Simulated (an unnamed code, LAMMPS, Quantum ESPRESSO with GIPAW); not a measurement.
# 29Si and 17O NMR of a model of silicate glass

Aim: build a small model, relax it by DFT, and compute the NMR parameters of every atom, sorted by its surroundings. The system is a silicate glass of 31 atoms, Si9Ca2O20. Measured values for like units in real glasses exist for 29Si in Q3 and 29Si in Q4; they stand at the end.

This is a report of a sequence of runs, with most program output left out.

## Step 1: Melt and quench

A disordered network takes many picoseconds of dynamics to form, which is cheap only with a classical potential.

9 SiO2 and 2 CaO are placed at random in a cube, melted at 4000 K and cooled at 20 K/ps under a pair potential with partial charges, then annealed from 600 K and put through a short minimisation. The parameters are a working set for making starting structures, not a validated force field for this composition.

File glass.data:

```
glass

31 atoms
3 atom types

0 7.7026 xlo xhi
0 7.7026 ylo yhi
0 7.7026 zlo zhi

Masses

1 28.085 # Si
2 40.078 # Ca
3 15.999 # O

Atoms # charge

1 1 2.4000 1.0495 7.2365 5.1880
2 1 2.4000 5.4725 0.7265 1.9242
3 1 2.4000 5.6930 3.3031 1.2889
4 1 2.4000 4.2532 1.5166 6.4712
5 1 2.4000 6.6562 7.6620 0.6862
6 1 2.4000 5.0939 4.5058 7.2561
7 1 2.4000 2.3696 3.1074 3.5702
8 1 2.4000 6.2881 1.6138 3.8509
9 1 2.4000 6.2916 1.5907 7.6975
10 2 1.2000 2.5869 4.5691 6.1210
11 2 1.2000 4.5544 3.0019 4.7485
12 3 -1.2000 6.7909 2.3414 2.2857
13 3 -1.2000 1.2468 3.6152 2.0699
14 3 -1.2000 1.0871 1.9738 7.3818
15 3 -1.2000 5.2875 6.7561 2.4403
16 3 -1.2000 7.1801 3.2987 7.3183
17 3 -1.2000 0.7174 7.2387 2.7537
18 3 -1.2000 2.8530 2.5846 1.7361
19 3 -1.2000 5.0792 5.1553 4.5487
20 3 -1.2000 0.7499 3.2204 4.7081
21 3 -1.2000 2.5825 6.6947 7.0511
22 3 -1.2000 6.1449 6.1541 7.3023
23 3 -1.2000 5.0884 7.3230 5.1081
24 3 -1.2000 7.4514 5.4987 1.8263
[... 4 lines left out ...]
29 3 -1.2000 2.4220 5.2573 1.3047
30 3 -1.2000 0.5666 4.2437 6.1750
31 3 -1.2000 2.5030 0.0886 4.0832
```

File in.glass:

```
units metal
atom_style charge
boundary p p p
read_data glass.data
pair_style hybrid/overlay coul/dsf 0.25 8.0 pedone 5.5
pair_coeff * * coul/dsf
pair_coeff 1 1 pedone 0 1 1 20 # Si-Si
pair_coeff 1 2 pedone 0 1 1 20 # Si-Ca
pair_coeff 1 3 pedone 0.340554 2.0067 2.1 1 # Si-O
pair_coeff 2 2 pedone 0 1 1 20 # Ca-Ca
pair_coeff 2 3 pedone 0.030211 2.241334 2.923245 5 # Ca-O
pair_coeff 3 3 pedone 0.042395 1.379316 3.618701 22 # O-O
neigh_modify every 1 delay 0 check yes one 4000
minimize 1e-6 1e-6 300 3000
reset_timestep 0
timestep 0.001
velocity all create 4000 6313 mom yes rot yes
thermo_style custom step temp pe press vol density
thermo 5000
fix 1 all nvt temp 4000 4000 0.1
run 20000
unfix 1
timestep 0.002
thermo 7708
dump 1 all custom 18500 quench.dump id type xs ys zs
dump_modify 1 sort id
fix 2 all nvt temp 4000 300 0.1
run 92500
unfix 2
undump 1
thermo 2500
fix 3 all npt temp 600 300 0.1 iso 1.0 1.0 1.0
run 15000
unfix 3
fix 4 all box/relax iso 0.0
minimize 1e-10 1e-8 2000 20000
write_dump all custom final.dump id type xs ys zs modify sort id
```

Run with:

```console
$ lmp -in in.glass -log none -nocite
```

## Step 2: DFT relaxation

NMR parameters follow bond lengths and angles closely, so the start is relaxed by DFT first. Cell and atoms are free.

This step: DFT, PBE, plane waves, PAW, scalar-relativistic, relaxation; PAW set soft_1 (unnamed code).

File input.yaml:

```yaml
crystal:
  lattice:
    - [7.612452314, 0.0, 0.0]
    - [0.0, 7.612452314, 0.0]
    - [0.0, 0.0, 7.612452314]
  atoms:
    - { symbol: Si, position: [0.418869, 0.027793, 0.04966] }
    - { symbol: Si, position: [0.663329, 0.183363, 0.553749] }
    - { symbol: Si, position: [0.404177, 0.442249, 0.032354] }
    - { symbol: Si, position: [0.184845, 0.696882, 0.540638] }
    - { symbol: Si, position: [0.947731, 0.247608, 0.839813] }
    - { symbol: Si, position: [0.896427, 0.671772, 0.834145] }
    - { symbol: Si, position: [0.548952, 0.846561, 0.688375] }
    - { symbol: Si, position: [0.144146, 0.748864, 0.13993] }
[... 19 atom lines left out ...]
    - { symbol: O, position: [0.363494, 0.443438, 0.821683] }
    - { symbol: O, position: [0.942243, 0.176767, 0.030552] }
    - { symbol: O, position: [0.106622, 0.762179, 0.350714] }
    - { symbol: O, position: [0.955244, 0.737995, 0.035146] }
  symmetry: { detect: false }
kpoints:
  mp_grid: { grid: [2, 2, 2] }
scf:
  occupations: { method: fermi_dirac, width: 0.05 }
hamiltonian:
  xc: pbe
  pseudopotentials: { kind: paw, paw: { folder: soft_1 } }
output:
  forces: true
  stress: true
relax:
  f_tol: 0.04
  max_steps: 100
  escape_saddle: false
  cell: { stress_tol: 0.4, fix: [] }
```

Run with:

```console
$ dft run input.yaml --threads 8 --pin off --max-ram 14336MiB --backend cpu --events-out ev --progress --plain --runs-dir out
```

The job ended after 46 s (8 threads of Arm Neoverse V2, shared host; peak memory 2 GiB; 5.7 min of CPU time).

The steps of the relaxation:

| step | energy less that of the first step (eV) | largest force component (eV/Å) | pressure (GPa) | volume (Å³) |
| --- | --- | --- | --- | --- |
| 1 | 0.0000 | 2.8958 | 4.84 | 441.14 |
| 2 | -1.2830 | 1.5759 | 3.26 | 447.06 |
| 3 | -1.8183 | 1.0977 | -0.02 | 453.89 |
| 4 | -2.1445 | 0.7750 | 0.39 | 445.98 |
| 5 | -2.2360 | 0.4539 | 0.16 | 444.82 |
| 6 | -2.2001 | 0.6165 | 0.00 | 445.73 |
| 7 | -2.3045 | 0.0873 | -0.03 | 445.71 |
| 8 | -2.3141 | 0.0676 | -0.04 | 444.97 |
| 9 | -2.3189 | 0.0802 | -0.03 | 443.90 |
| 10 | -2.3202 | 0.0667 | -0.02 | 443.85 |
| 11 | -2.3212 | 0.0402 | -0.06 | 443.95 |
| 12 | -2.3224 | 0.0172 | 0.02 | 443.54 |
| 13* | -2.3707 | 0.0166 | 0.18 | 443.54 |
| 14 | -2.3719 | 0.0352 | 0.03 | 445.02 |
| 15* | -2.3747 | 0.0352 | 0.03 | 445.02 |

Relaxation steps marked * repeat the geometry before them on a plane-wave basis chosen anew for their cell, so energy and pressure can jump there. Relaxation step 6 was tried and not accepted.

| cell as run | before | after | change |
| --- | --- | --- | --- |
| a (Å) | 7.612 | 7.231 | -5.0 % |
| b (Å) | 7.612 | 8.048 | +5.7 % |
| c (Å) | 7.612 | 7.654 | +0.5 % |
| α (°) | 90.00 | 90.44 | +0.5 % |
| β (°) | 90.00 | 90.48 | +0.5 % |
| γ (°) | 90.00 | 87.60 | -2.7 % |
| volume (Å³/atom) | 14.23 | 14.36 | +0.9 % |

The atoms that moved most (Å, as changes of fractional coordinates times the final cell):

| atom | dx | dy | dz | length |
| --- | --- | --- | --- | --- |
| O25 | 0.381 | -0.064 | -0.352 | 0.522 |
| O27 | -0.336 | 0.130 | -0.185 | 0.405 |
| Ca10 | 0.246 | 0.216 | -0.216 | 0.393 |
| O22 | 0.084 | -0.269 | 0.168 | 0.328 |
| O29 | 0.073 | 0.295 | 0.051 | 0.309 |
| O21 | -0.071 | -0.261 | 0.140 | 0.304 |
| Si3 | 0.037 | -0.252 | 0.047 | 0.259 |
| O17 | 0.094 | -0.115 | 0.204 | 0.252 |

The relaxed structure:

```xyz
31
Lattice="7.2290 0.1596 -0.0309 0.1596 8.0465 -0.0296 -0.0309 -0.0296 7.6541" Properties=species:S:1:pos:R:3 pbc="T T T"
Si    3.1018    0.2183    0.2927
Si    4.8057    1.5216    4.2090
Si    3.0286    3.3706    0.2691
Si    1.4157    5.5774    4.1448
Si    6.8063    2.3470    6.3914
Si    6.5782    5.5942    6.3705
Si    4.0217    7.0191    5.2039
Si    1.2718    5.8828    1.1075
Si    2.1091    2.8106    5.0270
Ca    6.4872    8.2844    1.6574
Ca    6.3451    3.5990    1.5915
O     5.0782    6.0118    5.9470
O     0.8829    1.8192    5.4722
O     3.2588    2.0807    4.1455
O     0.4106    6.0818    5.3280
O     1.4315    3.9536    4.0342
O     1.9981    7.2737    0.7752
O     6.7500    4.0011    6.4459
O     4.8585    7.9102    4.1148
O     5.4294    1.8598    5.6805
O     1.8070    4.3643    0.9465
O     4.4098    3.8953    0.8048
O     2.6464    1.7872    0.5555
O     2.9085    6.1646    4.3518
O     4.5802    7.8130    0.9780
O     5.7697    2.0002    3.0244
O     3.2615    7.9622    6.2776
O     2.7546    3.5864    6.3017
O     6.9121    1.8674    0.2510
O     0.7474    6.0610    2.6900
O     7.0401    6.1315    0.2540
```

## Step 3: Electric field gradients

Nuclei with spin above ½ feel the field gradient, which sets the width and offset of their lines. It is a ground-state property, so one SCF run gives it.

This step: DFT, PBE, plane waves, PAW, scalar-relativistic, field gradients; PAW set soft_1, on the relaxed atoms.

File input.yaml:

```yaml
crystal:
  lattice:
    - [7.22902871, 0.15964748, -0.03088905]
    - [0.15964748, 8.04649086, -0.02963495]
    - [-0.03088905, -0.02963495, 7.65411982]
  atoms:
    - { symbol: Si, position: [0.42883333, 0.01877165, 0.04004192] }
    - { symbol: Si, position: [0.66321033, 0.1779844, 0.55325934] }
[... 23 atom lines left out ...]
    - { symbol: O, position: [0.79466712, 0.23428905, 0.39925021] }
    - { symbol: O, position: [0.4329635, 0.98397081, 0.82571411] }
    - { symbol: O, position: [0.37483153, 0.44131294, 0.82652949] }
    - { symbol: O, position: [0.95160357, 0.21332939, 0.03745452] }
    - { symbol: O, position: [0.08827842, 0.7528017, 0.35471208] }
    - { symbol: O, position: [0.95762354, 0.74315915, 0.03992647] }
  symmetry: { detect: false }
kpoints:
  mp_grid: { grid: [2, 2, 2] }
scf:
  occupations: { method: fixed }
hamiltonian:
  xc: pbe
  pseudopotentials: { kind: paw, frozen_core: stored, paw: { folder: soft_1 } }
output:
  forces: true
  stress: true
  efg: { quadrupole_moments_barn: { Ca: -0.0408, O: -0.02558 } }
  write_density: true
  write_potential: true
  elf: true
  volumetric_format: npy
```

Elapsed: 6.3 s, on 8 threads; peak memory 2 GiB.

The largest coupling is 6.8 MHz, on O23 (bridging Si-O-Si).

## Step 4: The SCF step for GIPAW

The magnetic response is built on the occupied wave functions of its own program, converged tightly since errors pass straight into the currents.

A patched development version of Quantum ESPRESSO. The PAW files were made with ld1.x from the pslibrary 1.0.0 recipes, with GIPAW reconstruction switched on.

File scf.in:

```
&control
  calculation = 'scf'
  prefix = 'x'
  outdir = './tmp/'
  pseudo_dir = './'
/
&system
  ibrav = 0
  nat = 31
  ntyp = 3
  ecutwfc = 50
  ecutrho = 330
  nbnd = 88
  nosym = .true.
/
&electrons
  conv_thr = 1.0d-09
  mixing_beta = 0.7
  electron_maxstep = 100
/
ATOMIC_SPECIES
  Si 28.085 Si.pbe-n-kjpaw_psl.1.0.0-gipaw.UPF
  Ca 40.078 Ca.pbe-spn-kjpaw_psl.1.0.0-gipaw.UPF
  O 15.999 O.pbe-n-kjpaw_psl.1.0.0-gipaw.UPF
CELL_PARAMETERS angstrom
  7.22902871 0.15964748 -0.03088905
  0.15964748 8.04649086 -0.02963495
  -0.03088905 -0.02963495 7.65411982
ATOMIC_POSITIONS crystal
  Si 0.42883333 0.01877165 0.04004192
  Si 0.66321033 0.17798440 0.55325934
  Si 0.41004173 0.41089769 0.03840936
  Si 0.18288883 0.69153045 0.54492151
  Si 0.93901506 0.27614065 0.83988023
  Si 0.89852058 0.68050072 0.83855731
  Si 0.54017577 0.86411897 0.68540587
  Si 0.16046909 0.72845767 0.14816341
[... 19 atom lines left out ...]
  O 0.37483153 0.44131294 0.82652949
  O 0.95160357 0.21332939 0.03745452
  O 0.08827842 0.75280170 0.35471208
  O 0.95762354 0.74315915 0.03992647
K_POINTS automatic
  2 2 2 1 1 1
```

Run with:

```console
$ mpirun -np 8 pw.x -nk 2 -in scf.in > scf.out
```

## Step 5: Magnetic response

Linear response to a magnetic field of long wavelength gives the induced current, and from it the shielding tensor of every atom at once.

File nmr.in:

```
&inputgipaw
  job = 'nmr'
  prefix = 'x'
  tmp_dir = './tmp/'
  restart_mode = 'from_scratch'
  verbosity = 'low'
  q_gipaw = 0.01
  spline_ps = .true.
  conv_threshold = 1.0d-12
  use_nmr_macroscopic_shape = .false.
  pawproj(1) = .true.
  pawproj(2) = .true.
  pawproj(3) = .true.
/
```

Run with:

```console
$ mpirun -np 8 gipaw.x -in nmr.in > nmr.out
```

This build of gipaw.x prints that it isn't audited and that its numbers are no references by themselves.

The f-sum rule, a check on cutoff and mesh, is missed by at most 0.023 electrons on its diagonal, or 7.4e-4 an atom.

## Step 6: NMR parameters atom by atom

To read the numbers as a spectroscopist would, each atom is sorted by its first and second neighbours.

Shifts follow from reference lines fitted to measured solids with this functional and these files. 29Si: δ = (307.6 − σ) / 1.246, zero at TMS, fitted to 11 measured sites in Al2Si2O5(OH)4, Al2SiO5, BaSiO3, Li2Si2O5, LiAlSi2O6, Mg3Si4O10(OH)2, Na2Si2O5, SiO2 and SrLi2SiO4 and others, with a scatter of 1.4 ppm (standard error over the points kept). Those crystals were relaxed in atoms and cell by the unnamed code on the PAW set used for this model (soft_1). The σ that goes into the line is σ_iso plus the shape term of a spherical sample, 7.3 ppm here. No line is used for 43Ca: fewer than four measured compounds were at hand. The silicon line rests on four-coordinate oxides alone. Of the shifts, some of 29Si (fitted from -108.5 to -68 ppm) lie beyond the fitted range, where the error can exceed the scatter.

The shieldings hold no macroscopic shape term. Neighbours count within bond cut-offs, each next neighbour once, also across a shared edge; Qn counts bridges to any network cation, and angles are those at anions between two network cations; modifiers count anions within a fixed reach (Li 2.6, Na and Ca 3.0, Sr 3.2, Ba 3.4, K 3.45 Å to O), and bonds to H stay out of an anion's mean; (×n) marks like atoms. Qn is a tetrahedron with n bridging anions; a number in brackets is a coordination number. C_Q is for 17O and 43Ca.

| atom | surroundings | further | mean bond (Å) | bridge angle (°) | σ_iso (ppm) | span (ppm) | δ_iso (ppm) | C_Q (MHz) | η_Q |
| --- | --- | --- | --- | --- | --- | --- | --- | --- | --- |
| Si1 | Q3 | next 3 Si | 1.642 | 147 | 433.4 | 122.7 | -106.8 | - | - |
| Si2 | Q3 | next 3 Si | 1.636 | 136 | 419.7 | 79.7 | -95.8 | - | - |
| Si3 | Q3 | next 3 Si | 1.649 | 143 | 430.7 | 136.9 | -104.6 | - | - |
| Si4 | Q4 | next 4 Si | 1.637 | 138 | 426.8 | 21.6 | -101.5 | - | - |
| Si5 | Q3 | next 3 Si | 1.634 | 148 | 425.3 | 108.0 | -100.4 | - | - |
| Si6 | Q4 | next 4 Si | 1.634 | 149 | 438.4 | 37.6 | -110.8 | - | - |
| Si7 | Q4 | next 4 Si | 1.634 | 141 | 429.7 | 19.6 | -103.9 | - | - |
| Si8 | Q4 | next 4 Si | 1.644 | 141 | 424.3 | 77.4 | -99.5 | - | - |
| Si9 | Q4 | next 4 Si | 1.636 | 135 | 422.0 | 37.8 | -97.7 | - | - |
| Ca10 | Ca[6] | - | 2.491 | - | 1089 | 80 | - | 2.40 | 0.48 |
| Ca11 | Ca[6] | - | 2.555 | - | 1108 | 63 | - | -2.45 | 0.92 |
| O12 | bridging Si-O-Si | - | 1.626 | 151 | 210.2 | 77.4 | - | -6.70 | 0.09 |
| O13 | bridging Si-O-Si | - | 1.647 | 128 | 196.0 | 64.7 | - | -5.86 | 0.42 |
| O14 | bridging Si-O-Si | - | 1.634 | 143 | 208.7 | 77.9 | - | -6.24 | 0.15 |
| O15 | bridging Si-O-Si | - | 1.637 | 139 | 202.3 | 76.0 | - | -6.11 | 0.19 |
| O16 | bridging Si-O-Si | - | 1.643 | 131 | 195.8 | 68.7 | - | -5.34 | 0.53 |
| O17 | bridging Si-O-Si | - | 1.645 | 156 | 193.9 | 104.8 | - | -6.39 | 0.40 |
| O18 | bridging Si-O-Si | near 1 Ca | 1.630 | 174 | 197.5 | 75.5 | - | -6.42 | 0.14 |
| O19 | bridging Si-O-Si | near 1 Ca | 1.650 | 123 | 196.5 | 62.2 | - | -5.11 | 0.72 |
| O20 | bridging Si-O-Si | - | 1.629 | 141 | 197.3 | 78.1 | - | -5.77 | 0.15 |
| O21 | bridging Si-O-Si | near 1 Ca | 1.666 | 145 | 187.5 | 86.8 | - | -6.13 | 0.51 |
| O22 | non-bridging Si-O | near 1 Ca | 1.572 | - | 123.9 | 216.2 | - | -3.44 | 0.04 |
| O23 | bridging Si-O-Si | - | 1.654 | 145 | 200.9 | 74.1 | - | -6.83 | 0.30 |
| O24 | bridging Si-O-Si | - | 1.630 | 152 | 212.5 | 87.4 | - | -6.61 | 0.08 |
| O25 | non-bridging Si-O | near 1 Ca | 1.567 | - | 110.6 | 225.3 | - | -3.11 | 0.10 |
| O26 | non-bridging Si-O | near 2 Ca | 1.600 | - | 114.3 | 129.4 | - | -3.39 | 0.39 |
| O27 | bridging Si-O-Si | - | 1.641 | 139 | 193.9 | 71.7 | - | -6.10 | 0.20 |
| O28 | bridging Si-O-Si | - | 1.642 | 139 | 190.3 | 66.2 | - | -5.82 | 0.27 |
| O29 | non-bridging Si-O | near 2 Ca | 1.599 | - | 102.3 | 87.4 | - | -3.52 | 0.44 |
| O30 | bridging Si-O-Si | near 1 Ca | 1.674 | 132 | 190.6 | 64.8 | - | -5.38 | 0.50 |
| O31 | bridging Si-O-Si | near 2 Ca | 1.677 | 131 | 182.2 | 44.3 | - | -5.65 | 0.36 |

Gathered by surroundings (P_Q = |C_Q| (1 + η²/3)^½):

| nucleus | surroundings | atoms | scale | mean (ppm) | range (ppm) | mean P_Q (MHz) |
| --- | --- | --- | --- | --- | --- | --- |
| 29Si | Q3 | 4 | δ_iso | -101.9 | -106.8 to -95.8 | - |
| 29Si | Q4 | 5 | δ_iso | -102.7 | -110.8 to -97.7 | - |
| 17O | non-bridging Si-O | 4 | σ_iso | 112.8 | 102.3 to 123.9 | 3.42 |
| 17O | bridging Si-O-Si | 16 | σ_iso | 197.3 | 182.2 to 212.5 | 6.15 |
| 43Ca | Ca[6] | 2 | σ_iso | 1098 | 1089 to 1108 | 2.64 |

Simulated spectrum: 29Si MAS at 10 kHz, 14.1 T (119.4 MHz), lines broadened by 2 ppm; rigid lattice, with dipolar and J couplings left out.

(δ (ppm), intensity): (3.1, 0.00), (-2.9, 0.00), (-8.9, 0.00), (-14.9, 0.01), (-20.8, 0.02), (-26.8, 0.00), (-32.8, 0.00), (-38.8, 0.00), (-44.8, 0.00), (-50.7, 0.00), (-56.7, 0.00), (-62.7, 0.00), (-68.7, 0.00), (-74.7, 0.00), (-80.6, 0.00), (-86.6, 0.00), (-92.6, 0.02), (-98.6, 0.65), (-100.1, 1.00), (-104.1, 0.88), (-104.6, 0.85), (-110.5, 0.47), (-116.5, 0.00), (-122.5, 0.00), (-128.5, 0.00), (-134.5, 0.00), (-140.4, 0.00), (-146.4, 0.00), (-152.4, 0.00), (-158.4, 0.00), (-164.4, 0.00), (-170.3, 0.00), (-176.3, 0.00), (-182.3, 0.01), (-188.3, 0.02), (-194.3, 0.00), (-200.2, 0.00), (-205.7, 0.00)

Well-separated maxima, weaker and overlapping ones left out (ppm: height): -100.1: 1.00, -104.1: 0.88, -110.5: 0.47. Spinning sidebands lie 84 ppm apart.

## Step 7: What the settings change

One setting is changed on the same model to see how far the values hang on it.

Mean and r.m.s. change of σ_iso (ppm) by element against the run above.

| run | Si mean | Si r.m.s. | O mean | O r.m.s. | Ca mean | Ca r.m.s. |
| --- | --- | --- | --- | --- | --- | --- |
| GIPAW's own projectors | +0.4 | 0.4 | -2.4 | 2.4 | +5.9 | 5.9 |

## Step 8: Beside measured glasses

The compositions differ from the model's, so these are comparisons of like units and no test of the model as a whole.

| nucleus | unit | quantity | model, mean | atoms | measured | in | source |
| --- | --- | --- | --- | --- | --- | --- | --- |
| 29Si | Q3 | δ_iso | -101.9 ppm | 4 | -90 ppm | CaO–SiO2−(P2O5) glasses | “Local structures of mesoporous bioactive glasses and their surface alterations in vitro: inferences from solid-state nuclear magnetic resonance” (2012; pmc:3270387), quoting earlier work |
| 29Si | Q4 | δ_iso | -102.7 ppm | 5 | -102.9 ppm | 70 SiO2–8 MgO–10 CaO–12 Na2O | “Vibrational disorder and densification-induced homogenization of local elasticity in silicate glasses” (2021; pmc:8712522) |

## Step 9: Outcome

```
non-bridging anions per network cation : 0.44
29Si in Q3                             : 4 atoms, mean δ_iso -101.9 ppm
29Si in Q4                             : 5 atoms, mean δ_iso -102.7 ppm
17O, non-bridging Si-O                 : 4 atoms, mean σ_iso 112.8 ppm, mean P_Q 3.42 MHz
17O, bridging Si-O-Si                  : 16 atoms, mean σ_iso 197.3 ppm, mean P_Q 6.15 MHz
43Ca, Ca with 6 neighbours             : 2 atoms, mean σ_iso 1098 ppm, mean P_Q 2.64 MHz
```

**Reading.** The 31 atoms fall into 5 classes of surroundings; 29Si covers δ_iso -110.8 to -95.8 ppm over Q3 and Q4. The mean 29Si shift doesn't fall clearly at every step from Q3 to Q4 here (-0.8 ppm per bridge), as the usual order would have it; the classes hold few atoms. Non-bridging oxygens have smaller couplings than bridging ones (mean P_Q 3.4 against 6.2 MHz), as their bonds to the modifiers are more ionic. Over the 5 sites of class Q4, δ_iso falls with the mean bridging angle, by 0.94 ppm for each degree (correlation -0.93; few points, so a rough guide). Over the 16 sites of class bridging Si-O-Si, σ_iso falls with the mean bond length, by 3.9 ppm for each 0.01 Å (correlation -0.75). The cell grew by 0.9 % in volume. With GIPAW's own projectors the shieldings of Ca move most, by 5.9 ppm r.m.s. Of the shifts compared, 29Si in Q3 lies farthest from the measured value, by 11.9 ppm, and 29Si in Q4 nearest, by 0.2 ppm. A cell this small, quenched at 20 K/ps, samples local units but gives no reliable shares of them. Strain and the lack of motion tend to raise the couplings of tetrahedral and modifier sites above measured ones. In tests on four oxide crystals this set-up gave field gradients 4 to 9 % above those of a second PAW code at oxygen, and 6 % below at Al in corundum. Semilocal functionals place the empty d states of Ca too low, which deshields neighbouring O and F too much. The k mesh (2×2×2, shifted) is coarse and was not converged for this cell.

[Logs are printed without paths, hosts, clocks, repeated set-up lines and the standing remarks that a program may print on its own settings, such as how far it seeks lower states.]

[Hosts, paths, dates, database ids (printed as entryN), source tags and the programs' standing remarks are cut or masked in the printed files.]

[Where a shifted k mesh is named, it is that of the shielding runs; field gradients and relaxations by the unnamed code can have run on the unshifted mesh.]

[This study's Quantum ESPRESSO runs used a patched development version (8.0dev).]
